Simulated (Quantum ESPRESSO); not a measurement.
# Bands by layer and vacuum level of monolayer T-CdI2, part 4 of 7

Wanted: the bands by layer, the work function or ionisation potential, and valence spectra of monolayer T-CdI2. Spin–orbit coupling is left out of the bands unless a step names it.

Quantum ESPRESSO 7.5; DFT, PBEsol, plane waves, ultrasoft GBRV pseudopotentials, scalar-relativistic.

So far, gap on the k-mesh (eV): step 3 (relaxing the atoms) 2.56.

### Step 6. Bands by layer

The bands are solved at chosen points on the fixed potential, and their plane-wave coefficients give each state's share by layer.

The input, bands.in:

```
&control
  calculation = 'bands'
  prefix = 'pes'
  outdir = './tmp'
  pseudo_dir = './pp'
  verbosity = 'high'
/
&system
  ibrav = 0
  nat = 3
  ntyp = 2
  ecutwfc = 40.0
  ecutrho = 200.0
  occupations = 'smearing'
  nbnd = 21
  smearing = 'fd'
  degauss = 0.00147
/
&electrons
  conv_thr = 1.8e-08
  mixing_beta = 0.3
  electron_maxstep = 120
  mixing_mode = 'local-TF'
  diago_full_acc = .true.
/
ATOMIC_SPECIES
I 126.9045 i_pbesol_v1.uspp.F.UPF
Cd 112.4140 cd_pbesol_v1.uspp.F.UPF
CELL_PARAMETERS angstrom
 4.346328210 0.000000000 0.000000000
 -2.173164100 3.764028890 0.000000000
 0.000000000 0.000000000 18.443891490
ATOMIC_POSITIONS crystal
I 0.333333330 0.666666670 0.588935570
Cd 0.000000000 0.000000000 0.500001820
I 0.666666670 0.333333330 0.411043260
K_POINTS crystal
48
 0.33333333 0.33333333 0.00000000 1
 0.31666667 0.31666667 0.00000000 1
 0.30000000 0.30000000 0.00000000 1
 0.28333333 0.28333333 0.00000000 1
 0.26666667 0.26666667 0.00000000 1
 0.25000000 0.25000000 0.00000000 1
 ! [... 40 more points ...]
 0.36666667 0.26666667 0.00000000 1
 0.35000000 0.30000000 0.00000000 1
```

The run is started by

```bash
$ OMP_NUM_THREADS=1 mpirun -n 4 pw.x -nk 4 -in bands.in > bands.out
```

The program printed:

```text
[banner, memory and clock lines left out]
Program PWSCF v.7.5 starts

          URL

     Atomic positions and unit cell read from directory:
     ./tmp/pes.save/

     Message from routine setup:
     using ibrav=0 with symmetry is DISCOURAGED, use correct ibrav instead

     G-vector sticks info

     bravais-lattice index     =            0
     lattice parameter (alat)  =       8.2134  a.u.
     unit-cell volume          =    2036.2197 (a.u.)^3
     number of atoms/cell      =            3
     number of atomic types    =            2
     number of electrons       =        26.00
     number of Kohn-Sham states=           21
     kinetic-energy cutoff     =      40.0000  Ry
     charge density cutoff     =     200.0000  Ry
     Exchange-correlation= SLA  PW   PSX  PSC
                           (   1   4  10   8   0   0   0)

     celldm(1)=   8.213370  celldm(2)=   0.000000  celldm(3)=   0.000000
     celldm(4)=   0.000000  celldm(5)=   0.000000  celldm(6)=   0.000000

     crystal axes: (cart. coord. in units of alat)
               a(1) = (   1.000000   0.000000   0.000000 )
               a(2) = (  -0.500000   0.866025   0.000000 )
               a(3) = (   0.000000   0.000000   4.243557 )

     reciprocal axes: (cart. coord. in units 2 pi/alat)
               b(1) = (  1.000000  0.577351 -0.000000 )
               b(2) = (  0.000000  1.154701  0.000000 )
               b(3) = (  0.000000 -0.000000  0.235651 )

     PseudoPot. # 1 for I  read from file:
     ./pp/i_pbesol_v1.uspp.F.UPF
     Pseudo is Ultrasoft + core correction, Zval =  7.0
     Generated by new atomic code, or converted to UPF format
     Using radial grid of  893 points,  6 beta functions with:
                l(1) =   0
                l(2) =   0
                l(3) =   1
                l(4) =   1
                l(5) =   2
                l(6) =   2
     Q(r) pseudized with  8 coefficients,  rinner =    1.500   1.500   1.500
                                                       1.500   1.500

     PseudoPot. # 2 for Cd read from file:
     ./pp/cd_pbesol_v1.uspp.F.UPF
     Pseudo is Ultrasoft + core correction, Zval = 12.0
     Generated by new atomic code, or converted to UPF format
     Using radial grid of  889 points,  6 beta functions with:
                l(1) =   0
                l(2) =   0
                l(3) =   1
                l(4) =   1
                l(5) =   2
                l(6) =   2
     Q(r) pseudized with  6 coefficients,  rinner =    1.000   1.000   1.000
                                                       1.000   1.000

     atomic species   valence    mass     pseudopotential
     I                 7.00   126.90450     I ( 1.00)
     Cd               12.00   112.41400     Cd( 1.00)

      6 Sym. Ops. (no inversion) found

                                    s                        frac. trans.

      isym =  1     identity

 cryst.   s( 1) = (     1          0          0      )
                  (     0          1          0      )
                  (     0          0          1      )

 cart.    s( 1) = (  1.0000000 -0.0000000  0.0000000 )
                  (  0.0000000  1.0000000  0.0000000 )
                  (  0.0000000  0.0000000  1.0000000 )

      isym =  2     120 deg rotation - cryst. axis [0,0,1]

 cryst.   s( 2) = (     0          1          0      )
                  (    -1         -1          0      )
                  (     0          0          1      )

 cart.    s( 2) = ( -0.5000000 -0.8660258  0.0000000 )
                  (  0.8660250 -0.5000000  0.0000000 )
                  (  0.0000000  0.0000000  1.0000000 )

      isym =  3     120 deg rotation - cryst. axis [0,0,-1]

 cryst.   s( 3) = (    -1         -1          0      )
                  (     1          0          0      )
                  (     0          0          1      )

 cart.    s( 3) = ( -0.5000000  0.8660258  0.0000000 )
                  ( -0.8660250 -0.5000000  0.0000000 )
                  (  0.0000000  0.0000000  1.0000000 )

      isym =  4     inv. 180 deg rotation - cart. axis [1,0,0]

 cryst.   s( 4) = (    -1          0          0      )
                  (     1          1          0      )
                  (     0          0          1      )

 cart.    s( 4) = ( -1.0000000  0.0000000  0.0000000 )
                  (  0.0000000  1.0000000  0.0000000 )
                  (  0.0000000  0.0000000  1.0000000 )

      isym =  5     inv. 180 deg rotation - cryst. axis [0,1,0]

 cryst.   s( 5) = (     1          1          0      )
                  (     0         -1          0      )
                  (     0          0          1      )

 cart.    s( 5) = (  0.5000000  0.8660258  0.0000000 )
                  (  0.8660250 -0.5000000  0.0000000 )
                  (  0.0000000  0.0000000  1.0000000 )

      isym =  6     inv. 180 deg rotation - cryst. axis [1,1,0]

 cryst.   s( 6) = (     0         -1          0      )
                  (    -1          0          0      )
                  (     0          0          1      )

 cart.    s( 6) = (  0.5000000 -0.8660258  0.0000000 )
                  ( -0.8660250 -0.5000000  0.0000000 )
                  (  0.0000000  0.0000000  1.0000000 )

   Cartesian axes

     site n.     atom                  positions (alat units)
         1        I      tau(   1) = (  -0.0000000   0.5773500   2.4991817  )
         2        Cd     tau(   2) = (   0.0000000   0.0000000   2.1217862  )
         3        I      tau(   3) = (   0.5000000   0.2886750   1.7442855  )

   Crystallographic axes

     site n.     atom                  positions (cryst. coord.)
         1        I      tau(   1) = (  0.3333333  0.6666667  0.5889356  )
         2        Cd     tau(   2) = (  0.0000000  0.0000000  0.5000018  )
         3        I      tau(   3) = (  0.6666667  0.3333333  0.4110433  )

     number of k points=    48  Fermi-Dirac smearing, width (Ry)=  0.0015
                       cart. coord. in units 2pi/alat
        k(    1) = (   0.3333333   0.5773505   0.0000000), wk =   0.0416667
        k(    2) = (   0.3166667   0.5484830   0.0000000), wk =   0.0416667
        k(    3) = (   0.3000000   0.5196155   0.0000000), wk =   0.0416667
        k(    4) = (   0.2833333   0.4907480   0.0000000), wk =   0.0416667
        k(    5) = (   0.2666667   0.4618804   0.0000000), wk =   0.0416667
        k(    6) = (   0.2500000   0.4330129   0.0000000), wk =   0.0416667
        k(    7) = (   0.2333333   0.4041454   0.0000000), wk =   0.0416667
        k(    8) = (   0.2166667   0.3752779   0.0000000), wk =   0.0416667
        k(    9) = (   0.2000000   0.3464103   0.0000000), wk =   0.0416667
        k(   10) = (   0.1833333   0.3175428   0.0000000), wk =   0.0416667
        k(   11) = (   0.1666667   0.2886753   0.0000000), wk =   0.0416667
        k(   12) = (   0.1500000   0.2598077   0.0000000), wk =   0.0416667
        k(   13) = (   0.1333333   0.2309402   0.0000000), wk =   0.0416667
        k(   14) = (   0.1166667   0.2020727   0.0000000), wk =   0.0416667
        k(   15) = (   0.1000000   0.1732052   0.0000000), wk =   0.0416667
        k(   16) = (   0.0833333   0.1443376   0.0000000), wk =   0.0416667
[...]
cryst. coord.
[...]
k(   41) = (   0.4666667   0.0666667   0.0000000), wk =   0.0416667
        k(   42) = (   0.4500000   0.1000000   0.0000000), wk =   0.0416667
        k(   43) = (   0.4333333   0.1333333   0.0000000), wk =   0.0416667
        k(   44) = (   0.4166667   0.1666667   0.0000000), wk =   0.0416667
        k(   45) = (   0.4000000   0.2000000   0.0000000), wk =   0.0416667
        k(   46) = (   0.3833333   0.2333333   0.0000000), wk =   0.0416667
        k(   47) = (   0.3666667   0.2666667   0.0000000), wk =   0.0416667
        k(   48) = (   0.3500000   0.3000000   0.0000000), wk =   0.0416667

     Dense  grid:    97351 G-vectors     FFT dimensions: (  40,  40, 160)

     Smooth grid:    69729 G-vectors     FFT dimensions: (  36,  36, 144)

     Dynamical RAM for                 wfc:       2.79 MB

     Dynamical RAM for     wfc (w. buffer):       2.79 MB

     Dynamical RAM for           str. fact:       2.97 MB

     Dynamical RAM for           local pot:       0.00 MB

     Dynamical RAM for          nlocal pot:       7.17 MB

     Dynamical RAM for                qrad:       2.27 MB

     Dynamical RAM for          rho,v,vnew:      10.32 MB

     Dynamical RAM for           G-vectors:       6.10 MB

     Dynamical RAM for          h,s,v(r/c):       0.08 MB

     Dynamical RAM for          <psi|beta>:       0.02 MB

     Dynamical RAM for                 psi:       5.57 MB

     Dynamical RAM for                hpsi:       5.57 MB

     Dynamical RAM for                spsi:       5.57 MB

     Dynamical RAM for      wfcinit/wfcrot:       5.59 MB

     Dynamical RAM for           addusdens:      70.93 MB

     Check: negative core charge=   -0.000002

     The potential is recalculated from file :
     ./tmp/pes.save/charge-density

     negative rho (up, down):  2.122E-02 0.000E+00
     Starting wfcs are   17 randomized atomic wfcs +    4 random wfcs

     Band Structure Calculation
     Davidson diagonalization with overlap

     Computing kpt #:     1  of    12 on this pool

     Computing kpt #:     2  of    12 on this pool

     Computing kpt #:     3  of    12 on this pool

     Computing kpt #:     4  of    12 on this pool

     Computing kpt #:     5  of    12 on this pool

     Computing kpt #:     6  of    12 on this pool

     Computing kpt #:     7  of    12 on this pool

     Computing kpt #:     8  of    12 on this pool

     Computing kpt #:     9  of    12 on this pool

     Computing kpt #:    10  of    12 on this pool

     Computing kpt #:    11  of    12 on this pool

     Computing kpt #:    12  of    12 on this pool

     ethr =  6.92E-11,  avg # of iterations = 58.2

     End of band structure calculation

          k = 0.3333 0.5774 0.0000 (  8676 PWs)   bands (ev):

   -14.0727 -14.0715 -10.0343 -10.0342  -9.9719  -9.9565  -9.9564  -6.4980
    -5.0770  -5.0764  -4.6657  -3.2248  -3.2245   0.4626   3.6046   3.6050
     4.8011   4.8959   5.4482   5.4492   5.4499

          k = 0.3167 0.5485 0.0000 (  8704 PWs)   bands (ev):

   -14.0783 -14.0688 -10.0425 -10.0317  -9.9756  -9.9611  -9.9445  -6.4971
    -5.0951  -5.0680  -4.6301  -3.2702  -3.1790   0.4580   3.5397   3.6578
     4.7480   4.8624   5.4096   5.4384   5.4890

          k = 0.3000 0.5196 0.0000 (  8692 PWs)   bands (ev):

   -14.0899 -14.0661 -10.0562 -10.0325  -9.9824  -9.9589  -9.9323  -6.4919
    -5.1371  -5.0350  -4.5436  -3.3172  -3.1326   0.4486   3.4541   3.7109
     4.6335   4.7965   5.3218   5.3554   5.5536

          k = 0.2833 0.4907 0.0000 (  8660 PWs)   bands (ev):

   -14.1075 -14.0642 -10.0726 -10.0347  -9.9880  -9.9562  -9.9229  -6.4788
    -5.1735  -4.9830  -4.4326  -3.3621  -3.0894   0.4395   3.3629   3.7511
     4.5011   4.7257   5.1745   5.2281   5.6058

          k = 0.2667 0.4619 0.0000 (  8696 PWs)   bands (ev):

   -14.1313 -14.0632 -10.0895 -10.0374  -9.9928  -9.9546  -9.9182  -6.4553
    -5.1898  -4.9178  -4.3103  -3.4005  -3.0525   0.4340   3.2772   3.7639
     4.3691   4.6580   4.9912   5.0962   5.5880

          k = 0.2500 0.4330 0.0000 (  8704 PWs)   bands (ev):

   -14.1611 -14.0631 -10.1054 -10.0399  -9.9974  -9.9545  -9.9191  -6.4198
    -5.1796  -4.8448  -4.1830  -3.4278  -3.0245   0.4342   3.2034   3.7352
     4.2435   4.5939   4.7986   4.9816   5.4734

          k = 0.2333 0.4041 0.0000 (  8702 PWs)   bands (ev):

   -14.1965 -14.0640 -10.1197 -10.0423 -10.0019  -9.9562  -9.9256  -6.3725
    -5.1400  -4.7689  -4.0545  -3.4395  -3.0069   0.4410   3.1439   3.6581
     4.1232   4.5275   4.6187   4.8924   5.3075

          k = 0.2167 0.3753 0.0000 (  8732 PWs)   bands (ev):

   -14.2368 -14.0658 -10.1322 -10.0447 -10.0066  -9.9594  -9.9373  -6.3148
    -5.0703  -4.6932  -3.9277  -3.4321  -3.0004   0.4544   3.0972   3.5387
     4.0006   4.4400   4.4722   4.8430   5.1300

          k = 0.2000 0.3464 0.0000 (  8698 PWs)   bands (ev):

[...]
3.8685   4.3177   4.3747   4.8446   4.9586

          k = 0.1833 0.3175 0.0000 (  8702 PWs)   bands (ev):

[...]
3.7316   4.1714   4.3254   4.8036   4.8808

          k = 0.1667 0.2887 0.0000 (  8726 PWs)   bands (ev):

[...]
3.6062   4.0167   4.3023   4.6791   4.9120

          k = 0.1500 0.2598 0.0000 (  8696 PWs)   bands (ev):

[...]
3.5072   3.8640   4.2585   4.6168   4.8877

          k = 0.1333 0.2309 0.0000 (  8701 PWs)   bands (ev):

[...]
3.4379   3.7193   4.1546   4.6389   4.8040

          k = 0.1167 0.2021 0.0000 (  8691 PWs)   bands (ev):

[...]
3.3895   3.5870   4.0056   4.6932   4.7160

          k = 0.1000 0.1732 0.0000 (  8709 PWs)   bands (ev):

[...]
3.3514   3.4699   3.8375   4.5752   4.8178

          k = 0.0833 0.1443 0.0000 (  8719 PWs)   bands (ev):

[...]
3.3179   3.3708   3.6716   4.4588   4.9267

[...]
k = 0.4667 0.3464 0.0000 (  8714 PWs)   bands (ev):

[...]
3.8525   4.0546   5.4446   5.4556   5.7869

          k = 0.4500 0.3753 0.0000 (  8702 PWs)   bands (ev):

[...]
3.8936   3.9231   5.4752   5.4857   5.8934

          k = 0.4333 0.4041 0.0000 (  8686 PWs)   bands (ev):

[...]
3.9191   3.9550   5.5128   5.5133   5.9968

          k = 0.4167 0.4330 0.0000 (  8688 PWs)   bands (ev):

[...]
4.0436   4.0687   5.5309   5.5500   5.9366

          k = 0.4000 0.4619 0.0000 (  8702 PWs)   bands (ev):

   -14.0886 -14.0857 -10.0962 -10.0504  -9.9776  -9.9622  -9.8889  -6.5166
    -5.3247  -4.8231  -4.3342  -3.2927  -3.1011   0.2918   3.3423   3.5966
     4.1720   4.2534   5.5288   5.5727   5.8394

          k = 0.3833 0.4907 0.0000 (  8694 PWs)   bands (ev):

   -14.0844 -14.0786 -10.0761 -10.0421  -9.9766  -9.9659  -9.9062  -6.5069
    -5.2497  -4.9276  -4.4361  -3.3058  -3.1205   0.3751   3.5116   3.5517
     4.3498   4.4648   5.5010   5.5644   5.7114

          k = 0.3667 0.5196 0.0000 (  8702 PWs)   bands (ev):

   -14.0801 -14.0733 -10.0573 -10.0355  -9.9753  -9.9674  -9.9245  -6.5008
    -5.1732  -5.0069  -4.5420  -3.2942  -3.1481   0.4286   3.5424   3.6062
     4.5572   4.6785   5.4587   5.5233   5.5813

          k = 0.3500 0.5485 0.0000 (  8712 PWs)   bands (ev):

   -14.0760 -14.0707 -10.0426 -10.0323  -9.9734  -9.9647  -9.9422  -6.4983
    -5.1075  -5.0570  -4.6295  -3.2650  -3.1833   0.4555   3.5630   3.6324
     4.7332   4.8414   5.4353   5.4692   5.4898

     XML data file, pseudopotentials, collected wavefunctions

                                        0.00s GPU  (     745 calls)
```

The job ended after 53 s (4 MPI ranks of Arm Neoverse V1, shared host).

A(k,E), total over k along the path and E. Zero: valence-band maximum.

Values in eV⁻¹, 12 rows by 16 columns, each cell a mean:
```
0.4 0.9 1.2 1.9 2.6 3.0 3.1 3.2 2.4 1.2 0.5 0.4 0.3 0.8 0.7 0.2
0.0 0.0 0.0 0.1 0.3 0.9 0.8 0.8 1.0 0.8 0.6 0.7 0.8 0.1 0.0 0.0
0.9 0.8 0.9 0.8 0.8 0.5 0.1 0.3 0.9 0.8 0.2 0.0 0.0 0.1 0.6 0.9
0.1 0.1 0.1 0.0 0.1 0.3 0.9 0.6 0.1 0.1 0.6 0.9 1.0 0.8 0.2 0.1
0.0 0.0 0.0 0.0 0.0 0.0 0.0 0.0 0.0 0.0 0.0 0.0 0.0 0.0 0.0 0.0
0.3 0.6 0.7 0.6 1.0 1.5 1.9 1.7 1.2 1.0 1.0 1.2 1.4 0.9 0.5 0.3
1.6 1.4 2.0 2.2 3.0 2.9 2.4 2.8 3.3 2.7 2.3 1.6 1.4 1.5 1.4 1.5
2.6 2.5 1.7 1.7 0.6 0.1 0.1 0.1 0.2 0.9 0.9 0.8 0.9 1.4 2.1 2.6
0.3 0.4 0.7 0.9 0.9 0.9 0.8 0.8 1.0 0.9 0.9 0.9 1.1 0.9 0.7 0.3
0.7 0.6 0.2 0.1 0.0 0.0 0.0 0.0 0.0 0.0 0.1 0.7 0.8 0.9 0.9 0.8
0.0 0.0 0.0 0.0 0.0 0.0 0.0 0.0 0.0 0.0 0.0 0.0 0.0 0.0 0.0 0.0
0.0 0.0 0.0 0.0 0.0 0.0 0.0 0.0 0.0 0.0 0.0 0.1 0.1 0.1 0.0 0.0
```
Columns: k along the path (Å⁻¹) from 0 to 2.28; rows upwards: E (eV) from -6.76 to 6.27.

A(k,E), top over k along the path and E. Zero: valence-band maximum.

Ten even steps from '_' (0.00 eV⁻¹) to '@' (1.59 eV⁻¹), each cell a mean:
```
__..::::--++++----==++******++====--::______________::..____
____________..==++--::______..::....::....::::::::::________
__________________::::______::::::....______....____________
______________________..::..________________________________
..________........________________________________________..
............____..........................________..::::....
__________________________________________..::::::__________
____________________________________________________________
____________________________________________________________
____________________________________________________________
__....::::::::::==++++######**======----====++++==--::....__
**++========####**##@@@@##@@@@@@%%++--::::::::::::========**
____..----::..::++==__________::--==****++++====----::______
------::::--++--________________..::::________..::--==++----
++++++----..__________________________::::::______..::==++++
____________....::::::::::::::::::....______::--::..________
......::::::..______________________..::::::::....::::::::..
____________________________________________________________
____________________________________________________________
____________________________________________________________
____________________________________________________________
____________________________________________________________
```
Columns: k along the path (Å⁻¹) from 0 to 2.28; rows upwards: E (eV) from -6.76 to 6.27.

A(k,E), middle over k along the path and E. Zero: valence-band maximum.

Ten even steps from '_' (0.00 eV⁻¹) to '@' (1.05 eV⁻¹), each cell a mean:
```
__::======**++--::::**@@@@@@**--::::..______________..::..__
____________..--++--::______::::____................________
__________________....______..::::..________________________
______________________......________________________________
............::::..______________....______________________..
::::::::::::......::::::::::::--::--------..______::::--::::
________________________________________..::====--..________
____________________________________________________________
____________________________________________________________
____________________________________________________________
____........__..........::......________..............______
::::::......::::::--==------====--::::..................::::
______......__..--::__________......::--------::::....______
__....::----==::__________________..::__________..::::::..__
======::....__________________________......________..::====
____________..----==----------====--::______........________
--::--------::..____________________..--------::::----------
____________________________________________________________
____________________________________________________________
____________________________________________________________
____________________________________________________________
____________________________________________________________
```
Columns: k along the path (Å⁻¹) from 0 to 2.28; rows upwards: E (eV) from -6.76 to 6.27.

(Continued in part 5 of 7.)

[Logs are printed without paths, hosts, clocks, repeated set-up lines and the standing remarks that a program may print on its own settings, such as how far it seeks lower states.]

[Hosts, paths, dates, database ids (printed as entryN), source tags and the programs' standing remarks are cut or masked in the printed files.]

[Maps of the electrostatic potential energy from the unnamed code leave out the sawtooth potential of an applied field or a dipole correction, so their vacuum need not be flat; work functions include it.]
